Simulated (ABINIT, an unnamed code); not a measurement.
# Excitons of BaS (Fm-3m): kernels and approximations, part 3 of 3

Aim: the absorption spectrum of BaS (Fm-3m) with electron-hole interaction, and what each part of the kernel does.

ABINIT 10.8.3 and the unnamed code; PBE and many-body steps on it, plane waves. Known limits of the many-body steps: not at the basis limit; no spin-orbit coupling; bindings not settled in the k mesh.

So far. Step 12 (Empty states on the mesh, 8×8×8 mesh, 22 bands): On this mesh the gap is 2.167 eV.

## 14. Two recursion steps

Level of this step: Bethe-Salpeter equation on PBE with a scissors shift, plane waves, norm-conserving pseudopotentials (ABINIT).

File run.abi:

```
acell 3*1.0 Angstrom
rprim 
  -0.000000000000 3.193750000000 3.193750000000
  3.193750000000 -0.000000000000 3.193750000000
  3.193750000000 3.193750000000 -0.000000000000
ntypat 2
znucl 56 16
natom 2
typat 1 2
xred 
  0.000000000000 0.000000000000 0.000000000000
  0.500000000000 0.500000000000 0.500000000000
pp_dirpath "pseudos"
pseudos "Ba.upf, S.upf"
ecut 20
ngkpt 4 4 4
nshiftk 1
shiftk 0 0 0
kptopt 1
chksymbreak 0
istwfk *1
occopt 1
irdwfk 1
optdriver 99
bs_calctype 1
mbpt_sciss 1.442 eV
bs_loband 6
nband 11
bs_exchange_term 1
bs_coulomb_term 11
bs_coupling 0
bs_algorithm 2
bs_freq_mesh 0 7 0.05 eV
zcut 0.15 eV
ecuteps 4
ecutwfn 12
inclvkb 2
irdscr 1
bs_haydock_niter 2
indata_prefix "in"
outdata_prefix "out"
tmpdata_prefix "tmp"
```

Launch:

```console
> OMP_NUM_THREADS=1 mpirun -n 8 abinit run.abi > log
```

Numbers of over 12 decimals in the logs are rounded to 6 here.

The log of the run:

```text
.Version 10.8.3 of ABINIT. v10.8.2 released Aug 2026.

 Symmetries : space group Fm -3 m (#225); Bravais cF (face-center cubic)
[... echo of the input left out ...]
== DATASET  1 ==================================================================
-   mpi_nproc: 8, omp_nthreads: 1 (-1 if OMP is not activated)

--- !DatasetInfo
iteration_state: {dtset: 1, }
dimensions: {natom: 2, nkpt: 8, mband: 11, nsppol: 1, nspinor: 1, nspden: 1, mpw: 893, }
cutoff_energies: {ecut:  12.0, pawecutdg:  -1.0, }
electrons: {nelect:   1.60000000E+01, charge:   0.00000000E+00, occopt:   1.00000000E+00, tsmear:   1.00000000E-02, }

 Exciton: Calculation of dielectric properties by solving the Bethe-Salpeter equation
 in frequency domain and reciprocal space on a transitions basis set.
 Based on a program developed by L. Reining, V. Olevano, F. Sottile,
 S. Albrecht, and G. Onida. Incorporated in ABINIT by M. Giantomassi.

.Using double precision arithmetic ; gwpc =  8

[... cell and pseudopotentials left out ...]
--------------------------------------------------------------------------------

 ==== K-mesh for the wavefunctions ====
 Number of points in the irreducible wedge :     8
[... list of points left out ...]
 Together with 48 symmetry operations and time-reversal symmetry
 yields    64 points in the full Brillouin Zone.

 ==== Q-mesh for the screening function ====
 Number of points in the irreducible wedge :     8
[... list of points left out ...]
 Together with 48 symmetry operations and time-reversal symmetry
 yields    64 points in the full Brillouin Zone.

 vcoul_init : cutoff-mode = AUXILIARY_FUNCTION
 q-points for optical limit:   1
     1)      0.000010    0.000020    0.000030
 setmesh: FFT mesh size selected  =    24x   24x   24
[...]
q = (  1.109147  0.000000  0.000000) [r.l.u.]
 q = (  0.000000  1.109147  0.000000) [r.l.u.]
 q = (  0.000000  0.000000  1.109147) [r.l.u.]
 q = (  0.000000  0.960550  0.960550) [r.l.u.]
 q = (  0.960550  0.000000  0.960550) [r.l.u.]
 q = (  0.960550  0.960550  0.000000) [r.l.u.]
 Number of electrons calculated from density =   15.9975; Expected =   16.0000
 average of density, n =  0.036385
 r_s =    1.8721
 omega_plasma =   18.4000 [eV]

. Writing resonant excitonic Hamiltonian on file out_BSR; file size=   0.00 [Gb].
 Writing KS-RPA macroscopic dielectric function without local fields to file: out_RPA_NLF_MDF
 Writing GW-RPA macroscopic dielectric function without local fields to file: out_GW_NLF_MDF
 WARNING: Haydock algorithm did not converge within   2.00E-02 after 2 iterations.
 WARNING: Haydock algorithm did not converge within   2.00E-02 after 2 iterations.
 WARNING: Haydock algorithm did not converge within   2.00E-02 after 2 iterations.
 WARNING: Haydock algorithm did not converge within   2.00E-02 after 2 iterations.
 WARNING: Haydock algorithm did not converge within   2.00E-02 after 2 iterations.
 WARNING: Haydock algorithm did not converge within   2.00E-02 after 2 iterations.
 Writing EXC Macroscopic dielectric function to file: out_EXC_MDF

 Macroscopic dielectric function:
 omega [eV] <KS_RPA_nlf>  <GW_RPA_nlf>  <BSE>
   0.0000   3.7946   0.0000   3.0887   0.0000   2.1476   0.0000
   0.0500   3.7951   0.0028   3.0888   0.0010   2.1471  -0.0029
   0.1000   3.7965   0.0057   3.0893   0.0020   2.1457  -0.0059
[...]
0.4000   3.8251   0.0235   3.0992   0.0080   2.1160  -0.0248
   0.4500   3.8334   0.0267   3.1020   0.0090   2.1073  -0.0284

== END DATASET(S) ==============================================================
================================================================================

 -outvars: echo values of variables after computation  --------
           etotal      0.0000000000E+00
            nband          11
             nkpt           8
          spgroup         225
 [... the other variables as echoed above ...]

 Calculation completed.
```

The run ended normally, though the input holds a fault or crude settings.

The fault put into this input: two recursion steps.

## 15. The runs together

| run | mesh | transitions | broadening (eV) | direct gap (eV) | lowest state (eV) | binding (eV) | mesh cell's term (eV) | tallest peak (eV) | height |
| --- | --- | --- | --- | --- | --- | --- | --- | --- | --- |
| excitons | 4×4×4 | 1152 | 0.15 | 3.714 | 3.178 | 0.536 | 0.536 | 5.70 | 11.0 |
| triplet (no exchange term) | 4×4×4 | 1152 | 0.15 | 3.714 | 3.156 | 0.558 | 0.536 | - | - |
| beyond Tamm-Dancoff | 4×4×4 | 1152 | 0.15 | 3.714 | 3.180 | 0.534 | 0.536 | 5.65 | 10.8 |
| model screening | 4×4×4 | 1152 | 0.15 | 3.714 | - | - | 0.531 | 5.70 | 10.3 |
| denser, shifted k mesh (6×6×6) | 6×6×6 | 3888 | 0.15 | 3.748 | - | - | 0.354 | 6.30 | 8.45 |
| denser, shifted k mesh (8×8×8) | 8×8×8 | 6144 | 0.15 | 3.733 | - | - | 0.265 | 6.60 | 6.64 |

## 16. Summary of results

- excitons: lowest state 3.178 eV (not settled in the k mesh)
- triplet (no exchange term): lowest state 3.156 eV (not settled in the k mesh)
- beyond Tamm-Dancoff: lowest state 3.180 eV (not settled in the k mesh)
- model screening: tallest peak 5.7 eV
- denser, shifted k mesh (6×6×6): tallest peak 6.3 eV
- denser, shifted k mesh (8×8×8): tallest peak 6.6 eV

On the 4×4×4 mesh the lowest exciton lies at 3.178 eV, 0.536 eV below the direct gap; one cell of the mesh carries a screened Coulomb term of 0.54 eV, so this binding is not shown settled. Triplet (no exchange term), against «excitons (4×4×4)»: the lowest state moves by −0.021 eV (keys changed: bs_exchange_term and bs_freq_mesh). Triplets are dark. Beyond Tamm-Dancoff, against «excitons (4×4×4)»: the lowest state stays within 0.01 eV (keys changed: bs_coupling and bs_freq_mesh). Model screening, against «excitons (4×4×4)»: the tallest peak stays (keys changed: bs_coulomb_term, bs_algorithm, irdscr, mdf_epsinf, irdden, bs_haydock_niter and bs_haydock_tol). Denser, shifted k mesh (6×6×6), against «model screening (4×4×4)»: the tallest peak goes from 5.70 eV to 6.30 eV (keys changed: ngkpt, shiftk, kptopt and ecuteps). Denser, shifted k mesh (8×8×8), against «denser, shifted k mesh (6×6×6)»: the tallest peak goes from 6.30 eV to 6.60 eV (keys changed: ngkpt, nband and the band window). For «beyond Tamm-Dancoff» the program prints the energy to 0.01 eV alone, so further digits and smaller shifts mean nothing. A rigid shift treats all transitions alike. In the G0W0 table the openings from the upper filled bands to the empty bands at the same k run from +1.34 to +1.89 eV (median +1.64), where the shift is +1.44 eV, so peaks stand off by such differences. Lines within a few meV of each other can be one level split by numerical noise, or distinct levels. Screening is static and electronic alone, and only transitions inside the band window count. The many-body steps are scalar-relativistic: spin-orbit coupling is not in them.

[Paths, hosts, dates, memory and timing lines, banners, echoed tables and standing remarks are left out of the program output.]

[Logs are printed without paths, hosts, clocks, repeated set-up lines and the standing remarks that a program may print on its own settings, such as how far it seeks lower states.]

[Runs of the session that timed out or met a known fault of the program may be left out.]

[Hosts, paths, dates, database ids (printed as entryN), source tags and the programs' standing remarks are cut or masked in the printed files.]

[G0W0 gaps are taken among the corrected bands and points alone; a level outside them can change the order at an edge.]

[Where the unnamed code stands beside ABINIT at settings called matched, ABINIT's density can come from a denser mesh and the files from another edition; pairs whose starting gaps differed by over 0.03 eV were left out, so agreement reads better than it is.]
